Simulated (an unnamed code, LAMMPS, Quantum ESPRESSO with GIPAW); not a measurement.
# 27Al and 11B NMR of a model of aluminoborate glass, part 2 of 2

LAMMPS, the unnamed code and Quantum ESPRESSO with GIPAW; PBE.

So far. Step 3 (Electric field gradients): The largest coupling is 13.5 MHz, on Al3 (Al[4]).

### Step 6. Sites, surroundings and shifts (continued)

Simulated spectrum: 27Al fast MAS, 16.4 T (182.1 MHz), central transition to second order, lines broadened by 2 ppm; rigid lattice, with dipolar and J couplings and satellite transitions left out.

δ (ppm), intensity and a bar:
```
    101.8       0.00 
     98.2       0.00 
     94.6       0.00 
     90.9       0.03 #
     87.3       0.25 ########
     83.7       0.48 ##############
     82.2       0.65 ####################
     80.1       0.37 ###########
     76.5       0.27 ########
     72.9       0.16 #####
     69.3       0.23 #######
     65.7       0.23 #######
     62.1       0.26 ########
     60.6       0.31 #########
     58.4       0.22 #######
     54.8       0.28 ########
     51.2       0.99 ##############################
     50.6       1.00 ##############################
     47.6       0.44 #############
     44.0       0.12 ####
     40.4       0.08 ###
     36.8       0.08 ##
     33.2       0.08 ##
     29.6       0.08 ###
     25.9       0.11 ###
     24.7       0.13 ####
     22.3       0.08 ##
     18.7       0.06 ##
     15.1       0.05 #
     11.5       0.04 #
      7.9       0.01 
      4.3       0.01 
      0.7       0.01 
     -2.9       0.01 
     -6.5       0.01 
    -10.2       0.01 
    -13.8       0.00 
    -17.4       0.00 
    -21.0       0.00 
    -24.3       0.00
```

Well-separated maxima, weaker and overlapping ones left out (ppm: height): 82.2: 0.65, 60.6: 0.31, 50.6: 1.00, 24.7: 0.13.

Simulated spectrum: 11B fast MAS, 14.1 T (192.6 MHz), central transition to second order, lines broadened by 1.2 ppm; rigid lattice, with dipolar and J couplings and satellite transitions left out.

δ (ppm), intensity and a bar:
```
     25.2       0.00 
     24.3       0.00 
     23.5       0.00 
     22.6       0.00 
     21.7       0.01 
     20.8       0.01 
     20.0       0.07 ##
     19.1       0.24 #######
     18.2       0.30 #########
     17.4       0.31 #########
     16.5       0.34 ##########
     15.6       0.37 ###########
     14.7       0.45 ##############
     14.4       0.47 ##############
     13.9       0.43 #############
     13.0       0.28 ########
     12.1       0.23 #######
     11.2       0.17 #####
     10.4       0.12 ###
      9.5       0.07 ##
      8.6       0.03 #
      7.7       0.02 #
      6.9       0.01 
      6.0       0.01 
      5.1       0.02 #
      4.2       0.10 ###
      3.4       0.65 ####################
      3.1       0.76 #######################
      2.5       0.56 #################
      1.6       0.69 #####################
      0.7       1.00 ##############################
     -0.1       0.35 ##########
     -1.0       0.04 #
     -1.9       0.02 #
     -2.7       0.01 
     -3.6       0.01 
     -4.5       0.00 
     -5.3       0.00
```

Well-separated maxima, weaker and overlapping ones left out (ppm: height): 14.4: 0.47, 3.1: 0.76, 0.7: 1.00.

Simulated spectrum: 23Na fast MAS, 7.05 T (79.4 MHz), central transition to second order, lines broadened by 5 ppm; rigid lattice, with dipolar and J couplings and satellite transitions left out.

(δ (ppm), intensity): (42, 0.00), (33, 0.00), (24, 0.00), (16, 0.02), (7, 0.20), (-2, 0.53), (-10, 0.77), (-19, 0.77), (-28, 0.93), (-33, 1.00), (-36, 0.91), (-45, 0.76), (-54, 0.63), (-62, 0.50), (-71, 0.40), (-79, 0.35), (-88, 0.29), (-97, 0.27), (-105, 0.27), (-114, 0.27), (-123, 0.34), (-127, 0.41), (-131, 0.30), (-140, 0.20), (-149, 0.16), (-157, 0.14), (-166, 0.08), (-175, 0.07), (-183, 0.04), (-192, 0.03), (-200, 0.03), (-209, 0.03), (-218, 0.03), (-226, 0.03), (-235, 0.00), (-244, 0.00), (-252, 0.00), (-260, 0.00)

Well-separated maxima, weaker and overlapping ones left out (ppm: height): -33: 1.00, -127: 0.41.

### Step 7. Beside measured glasses

The compositions differ from the model's, so these are comparisons of like units and no test of the model as a whole.

```csv
nucleus,unit,quantity,"model, mean",atoms,measured,in,source
11B,B[4],δ_iso,2.1 ppm,3,0 ppm,"magnesium, lithium, and sodium aluminoborate glasses",“Structural Dependence of Chemical Durability in Modified Aluminoborate Glasses” (2018; arxiv:1805.05191)
```

### Step 8. What came out

| Quantity | Value |
| --- | --- |
| non-bridging anions per network cation | 0.20 |
| share of four-coordinate boron | 3 of 6 |
| 27Al, Al with 4 neighbours | 3 atoms, mean δ_iso 81.1 ppm, mean P_Q 9.87 MHz |
| 27Al, Al with 5 neighbours | 1 atom, mean δ_iso 54.3 ppm, mean P_Q 4.54 MHz |
| 11B, B with 3 neighbours | 3 atoms, mean δ_iso 19.3 ppm, mean P_Q 2.53 MHz |
| 11B, B with 4 neighbours | 3 atoms, mean δ_iso 2.1 ppm, mean P_Q 0.65 MHz |
| 23Na, Na with 6 neighbours | 1 atom, mean δ_iso 14.4 ppm, mean P_Q 3.62 MHz |
| 23Na, Na with 5 neighbours | 2 atoms, mean δ_iso 9.2 ppm, mean P_Q 3.88 MHz |
| 23Na, Na with 7 neighbours | 1 atom, mean δ_iso 1.5 ppm, mean P_Q 4.92 MHz |
| 17O, non-bridging B-O | 2 atoms, mean σ_iso 80.1 ppm, mean P_Q 4.02 MHz |
| 17O, O on 3 (AlBB) | 1 atom, mean σ_iso 125.2 ppm, mean P_Q 5.09 MHz |
| 17O, bridging B-O-B | 4 atoms, mean σ_iso 141.6 ppm, mean P_Q 6.60 MHz |
| 17O, bridging Al-O-B | 9 atoms, mean σ_iso 166.3 ppm, mean P_Q 4.61 MHz |
| 17O, bridging Al-O-Al | 2 atoms, mean σ_iso 186.7 ppm, mean P_Q 2.31 MHz |
| 17O, O on 3 (AlAlAl) | 1 atom, mean σ_iso 201.3 ppm, mean P_Q 4.05 MHz |
| 43Ca, Ca with 5 neighbours | 1 atom, mean σ_iso 1059 ppm, mean P_Q 2.92 MHz |
| 43Ca, Ca with 7 neighbours | 1 atom, mean σ_iso 1061 ppm, mean P_Q 5.43 MHz |

The 35 atoms fall into 15 classes of surroundings; 27Al covers δ_iso 54.3 to 89.7 ppm over Al[4] and Al[5]. Higher coordination shields Al: the mean shift drops by 27 ppm for each further neighbour, judged on single atoms in some classes. Higher coordination shields B: the mean shift drops by 17 ppm for each further neighbour. Planar BO3 has the far larger coupling (P_Q 2.5 against 0.7 MHz), which broadens its line and pulls it towards the narrow BO4 line, the more so the weaker the magnet. Non-bridging oxygens have smaller couplings than bridging ones (mean P_Q 4.0 against 4.8 MHz), as their bonds to the modifiers are more ionic. The cell shrank by 3.0 % in volume. The model's mean 11B shift in B[4] lies 2.1 ppm from the measured value. A cell this small, quenched at 20 K/ps, samples local units but gives no reliable shares of them. Strain and the lack of motion tend to raise the couplings of tetrahedral and modifier sites above measured ones. The cell's shape was held, which leaves principal stresses that differ by up to 5.6 GPa. In tests on four oxide crystals this set-up gave field gradients 4 to 9 % above those of a second PAW code at oxygen, and 6 % below at Al in corundum. Semilocal functionals place the empty d states of Ca too low, which deshields neighbouring O and F too much. The response used a single k-point, (¼, ¼, ¼). In tests on three oxide cells of about 25 atoms that left errors of 1 to 3.5 ppm on Si and Al, under 1 ppm on B, Li and H and 5 to 12 ppm on O (r.m.s., against a shifted 2×2×2 mesh); other nuclei were not tested. Spans missed by up to 10 ppm on Si and Al and by tens of ppm on O, so none are given for anions.

Measured cost of this study's runs, whether or not they are used above (Na4Ca2Al4B6O19, 35 atoms), on shared hosts:

| program | run | level | k-mesh | cutoff | hardware | wall time |
| --- | --- | --- | --- | --- | --- | --- |
| unnamed code | cell relaxation | PBE | 1×1×1 | 420 eV | 4 threads of AMD EPYC 7R43 (Zen 3) | 59 s |
| unnamed code | SCF and fields at the nuclei | PBE | 2×2×2 | 420 eV | 2 threads of Intel Xeon at 2.30GHz | 17 s |

Each time is that of one step. Some steps read the files of earlier runs, which need not all be listed here.

[Logs are printed without paths, hosts, clocks, repeated set-up lines and the standing remarks that a program may print on its own settings, such as how far it seeks lower states.]

[Hosts, paths, dates, database ids (printed as entryN), source tags and the programs' standing remarks are cut or masked in the printed files.]

[Where a shifted k mesh is named, it is that of the shielding runs; field gradients and relaxations by the unnamed code can have run on the unshifted mesh.]

[This study's Quantum ESPRESSO runs used a patched development version (8.0dev).]
